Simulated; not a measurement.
**SrO: what the settings do to the optical spectrum**

Aim: to see which settings the spectrum of SrO depends on, and what each costs. The cell comes from an older database entry, whose edges can differ from later determinations, mostly by under a per cent.

Calculated with an electronic-structure code; DFT, PBE, plane-wave PAW, default files, scalar-relativistic, independent-particle optical response without local fields.

The database entry behind the starting cell differs from later determinations by our own check (about 0.5 % short), so it need not match the best structure at ambient conditions.

## (1) The starting structure

Symmetry: Fm-3m, No. 225, cubic system. The conventional cell has a = 5.133 Å, b = 5.133 Å, c = 5.133 Å, α = 90.00°, β = 90.00°, γ = 90.00°. Sr has 6 O at 2.57 Å nearest. O has 6 Sr at 2.57 Å nearest. Farther neighbours and most contacts between anions are not listed.

Structure file:

```cif
data_structure
_symmetry_space_group_name_H-M 'Fm-3m'
_symmetry_Int_Tables_number 225
_cell_length_a 5.1326
_cell_length_b 5.1326
_cell_length_c 5.1326
_cell_angle_alpha 90.000
_cell_angle_beta 90.000
_cell_angle_gamma 90.000
_cell_volume 135.21
loop_
_atom_site_label
_atom_site_type_symbol
_atom_site_symmetry_multiplicity
_atom_site_Wyckoff_symbol
_atom_site_fract_x
_atom_site_fract_y
_atom_site_fract_z
_atom_site_occupancy
Sr1 Sr 4 b 0.50000 0.00000 0.00000 1
O1 O 4 a 0.00000 0.00000 0.00000 1
```

## (2) Spectrum

With the density converged, the vertical transitions are summed over the zone.

The input, input.yaml:

```yaml
crystal:
  lattice:
    - [0.0, 2.5663, 2.5663]
    - [2.5663, 0.0, 2.5663]
    - [2.5663, 2.5663, 0.0]
  atoms:
    - { symbol: Sr, position: [0.5, 0.5, 0.5] }
    - { symbol: O, position: [0.0, 0.0, 0.0] }
kpoints:
  mp_grid: { grid: [8, 8, 8] }
scf:
  occupations: { method: fixed }
hamiltonian:
  xc: pbe
  pseudopotentials: { kind: paw }
output:
  optics:
    e_range: [0, 20]
    de: 0.05
    sigma: 0.1
    nscf_kmesh: { grid: [10, 10, 10] }
    bands: { spectra_wanted_up_to: 20 }
```

Launch:

```
$ dft run input.yaml --threads 4 --pin off --max-ram 8192MiB --backend cpu --events-out ev --progress --plain --runs-dir out
```

Numbers of over 12 decimals in the logs are rounded to 6 here.

Log:

```text
[...]
Crystal: 2 atoms, lattice volume = 33.803 Å³
Basis set: ecut = 420 eV, 645 PW (Γ)
Bands: 12, of which v1, the nominal top of the filled ones, is band 8 counted from 1 (7 counted from 0)
[...]
Space group: Fm-3m (ITA 225), of the structure as read, at distance tolerance 3.2e-5 Å
k-points: 29 of 512
[...]
preconditioner: auto → none  [insulator: Δε(μ)=3.301 eV  Ē_g=16.216 eV  n_scr=8 (ndim 8)  ℏωp=23.9 eV  f_vac=0.000  ε∞_Penn≈3.2]
[...]
SCF 1 converged in 9 iterations: F = -4114.616259 eV  dr2 = 6.47e-12
[...]
SCF converged after 9 iterations
Free energy (F): -4114.616259 eV
[...]
Fermi energy:    7.997521 eV
[...]
(head of the table of spectra)
# eps_inf(xx yy zz) = 3.946051 3.946051 3.946051
# eps_inf_bands = all
# eps_inf_summed_bands(xx yy zz) = 3.907503 3.907503 3.907503
# eps_inf_completed(xx yy zz) = 3.946051 3.946051 3.946051
# k_sum = mesh_cells
# eps2_relative_error = 0.0008
# eps_inf_relative_error = 0.0039
# f_sum_n_eff(xx yy zz) = 12.232305 12.232305 12.232305 of n_electrons = 16.000000
# f_sum_n_eff_momentum_only(xx yy zz) = 13.080159 13.080159 13.080159
# n_bands = 27
# n_bands_set_by = photon_energy
# valid_up_to_ev = 29.712807
# evaluated_top_ev = 68.450000
# all_electron_strengths = true
# band_completion = completed
# lanczos_steps = 6
# wanted_up_to_ev = 20.000000
# change_inside_cells = 0.0002 (estimated)
```

Elapsed: 3.1 s, on 4 threads of Intel Xeon Platinum 8488C (Sapphire Rapids), shared host; peak memory 0.62 GiB; 11 s of CPU time.

Read-outs, printed or worked out from the files:

| Property | Result |
| --- | --- |
| electronic dielectric constant ε∞, mean over x, y and z (by symmetry where fewer were run) | 3.946 |
| absorption onset, first axis (α over 10⁴ cm⁻¹, or the direct gap if that lies higher) | 3.384 eV |
| main peak of Im epsilon, first axis | 9.348 eV |
| centre of weight of the strongest loss peak in the window | 12.25 eV |
| photocurrent from vertical transitions in a film 500 nm thick on a perfect mirror (two passes), AM1.5G, no front reflection, all carriers collected | 0.6207 mA/cm² |
| least direct gap on the mesh | 3.384 eV |
| bands summed | 27 |
| spectra valid up to | 29.71 eV |
| program's estimate of the k-sum error in Im epsilon | 0.08 % |
| electrons in the f-sum | 12.23 |

The Im ε, any direction has structure finer than the step of the table below, so its rows give means over 0.5 eV, whole bins alone (the curve runs from 0 to 20 eV). Peaks (eV: height): 7.45: 3.98, 9.35: 6.32, 13.40: 2.28, 19.10: 1.91.

The Im ε, any direction by photon energy; means over each step:

| photon energy (eV) | Im ε, any direction |
| --- | --- |
| 3.0 | 5.6e-4 |
| 3.5 | 0.545 |
| 4.0 | 1.28 |
| 4.5 | 1.86 |
| 5.0 | 2.17 |
| 5.5 | 2.44 |
| 6.0 | 2.79 |
| 6.5 | 2.89 |
| 7.0 | 3.21 |
| 7.5 | 3.83 |
| 8.0 | 3.82 |
| 8.5 | 2.95 |
| 9.0 | 3.70 |
| 9.5 | 5.52 |
| 10.0 | 3.68 |
| 10.5 | 3.35 |
| 11.0 | 2.46 |
| 11.5 | 1.77 |
| 12.0 | 1.19 |
| 12.5 | 0.675 |
| 13.0 | 0.539 |
| 13.5 | 1.89 |
| 14.0 | 1.37 |
| 14.5 | 1.26 |
| 15.0 | 0.752 |
| 15.5 | 0.451 |
| 16.0 | 0.364 |
| 16.5 | 0.507 |
| 17.0 | 1.09 |
| 17.5 | 0.946 |
| 18.0 | 1.37 |
| 18.5 | 1.63 |
| 19.0 | 1.87 |
| 19.5 | 1.71 |

## (3) Spin-orbit coupling

Does spin-orbit coupling matter here? It needs spinor wave functions, so it costs several times more.

This step: DFT, PBE, plane-wave PAW, default files, with spin-orbit coupling, independent-particle optical response without local fields.

Changes to input.yaml since step 2:

```diff
@@ -14,3 +14,6 @@
   xc: pbe
-  pseudopotentials: { kind: paw }
+  pseudopotentials: { kind: paw_fr }
+magnetization:
+  noncollinear: true
+  spin_orbit: true
 output:
```

Log:

```text
[...]
Crystal: 2 atoms, lattice volume = 33.803 Å³
Basis set: ecut = 420 eV, 645 PW (Γ)
Bands: 24, of which v1, the nominal top of the filled ones, is band 16 counted from 1 (15 counted from 0)
[...]
k-points: 29 of 512
[...]
SCF 1 converged in 10 iterations: F = -4115.229290 eV  dr2 = 2.31e-12
[...]
SCF converged after 10 iterations
Magnetization: |M| = 0.0000 μB,  M = (+0.0000, +0.0000, +0.0000) μB
[...]
Free energy (F): -4115.229290 eV
[...]
Fermi energy:    8.018096 eV
[...]
(head of the table of spectra)
# eps_inf(xx yy zz) = 3.945887 3.945887 3.945887
# eps_inf_bands = all
# eps_inf_summed_bands(xx yy zz) = 3.905884 3.905884 3.905884
# eps_inf_completed(xx yy zz) = 3.945887 3.945887 3.945887
# k_sum = mesh_cells
# eps2_relative_error = 0.0007
# eps_inf_relative_error = 0.0039
# f_sum_n_eff(xx yy zz) = 12.186205 12.186205 12.186205 of n_electrons = 16.000000
# f_sum_n_eff_momentum_only(xx yy zz) = 13.041490 13.041490 13.041490
# n_bands = 53
# n_bands_set_by = photon_energy
# valid_up_to_ev = 29.697715
# evaluated_top_ev = 68.400000
# all_electron_strengths = true
# band_completion = completed
# lanczos_steps = 6
# wanted_up_to_ev = 20.000000
# change_inside_cells = 0.0002 (estimated)
```

Wall time 17 s (4 threads); peak memory 1 GiB; 66 s of CPU time.

Read-outs, printed or worked out from the files:

| Quantity | Value |
| --- | --- |
| absorption onset, first axis (α over 10⁴ cm⁻¹, or the direct gap if that lies higher) | 3.346 eV |
| photocurrent from vertical transitions in a film 500 nm thick on a perfect mirror (two passes), AM1.5G, no front reflection, all carriers collected | 0.6729 mA/cm² |
| least direct gap on the mesh | 3.345 eV |
| bands summed | 53 |
| spectra valid up to | 29.70 eV |
| program's estimate of the k-sum error in Im epsilon | 0.07 % |
| electrons in the f-sum | 12.19 |

The Im ε has structure finer than the step of the table below, so its rows give means over 1 eV, whole bins alone (the curve runs from 0 to 20 eV). Peaks (eV: height): base run 7.5: 3.98, 9.3: 6.32, 13.4: 2.28, 19.1: 1.91; spin-orbit coupling 7.5: 3.99, 9.3: 6.30, 13.4: 2.23, 18.9: 1.90.

The runs together. Im ε against photon energy; means over each step:

| photon energy (eV) | base run | spin-orbit coupling |
| --- | --- | --- |
| 2 | 0 | 0 |
| 3 | 0.0594 | 0.0621 |
| 4 | 1.29 | 1.29 |
| 5 | 2.17 | 2.17 |
| 6 | 2.73 | 2.73 |
| 7 | 3.30 | 3.30 |
| 8 | 3.65 | 3.65 |
| 9 | 4.09 | 4.08 |
| 10 | 3.99 | 3.99 |
| 11 | 2.47 | 2.47 |
| 12 | 1.18 | 1.18 |
| 13 | 0.932 | 0.929 |
| 14 | 1.45 | 1.45 |
| 15 | 0.791 | 0.792 |
| 16 | 0.381 | 0.383 |
| 17 | 0.901 | 0.974 |
| 18 | 1.34 | 1.37 |
| 19 | 1.82 | 1.79 |

ε∞ stays at 3.95, the least direct gap goes from 3.38 to 3.34 eV, the onset goes from 3.38 to 3.35 eV and the main peak stays at 9.35 eV, at 5.5 times the base run's time.

## (4) Summary of results

* electronic dielectric constant ε∞, mean over x, y and z (by symmetry where fewer were run) (independent particles): 3.95
* absorption onset, first axis (α over 10⁴ cm⁻¹, or the direct gap if that lies higher): 3.38 eV
* main peak of Im epsilon, first axis: 9.35 eV
* centre of weight of the strongest loss peak in the window, first axis: 12.2 eV
* photocurrent from vertical transitions in a film 500 nm thick on a perfect mirror (two passes), AM1.5G, no front reflection, all carriers collected: 0.621 mA/cm²

What this shows: ε∞ changes by under 1 % in “spin-orbit coupling”. Absorption passes 10⁴ cm⁻¹ from the direct gap on, 3.38 eV, in the ultraviolet, so the visible is passed. Excitons and phonon-assisted transitions are missing, and so are local fields; PBE gaps are as a rule too small, which pulls the onset down and ε∞ up. In the base run ε includes the program's bounded estimate of what the bands above those summed add.

[Logs are printed without paths, hosts, clocks, repeated set-up lines and the standing remarks that a program may print on its own settings, such as how far it seeks lower states.]

[Hosts, paths, dates, database ids (printed as entryN), source tags and the programs' standing remarks are cut or masked in the printed files.]
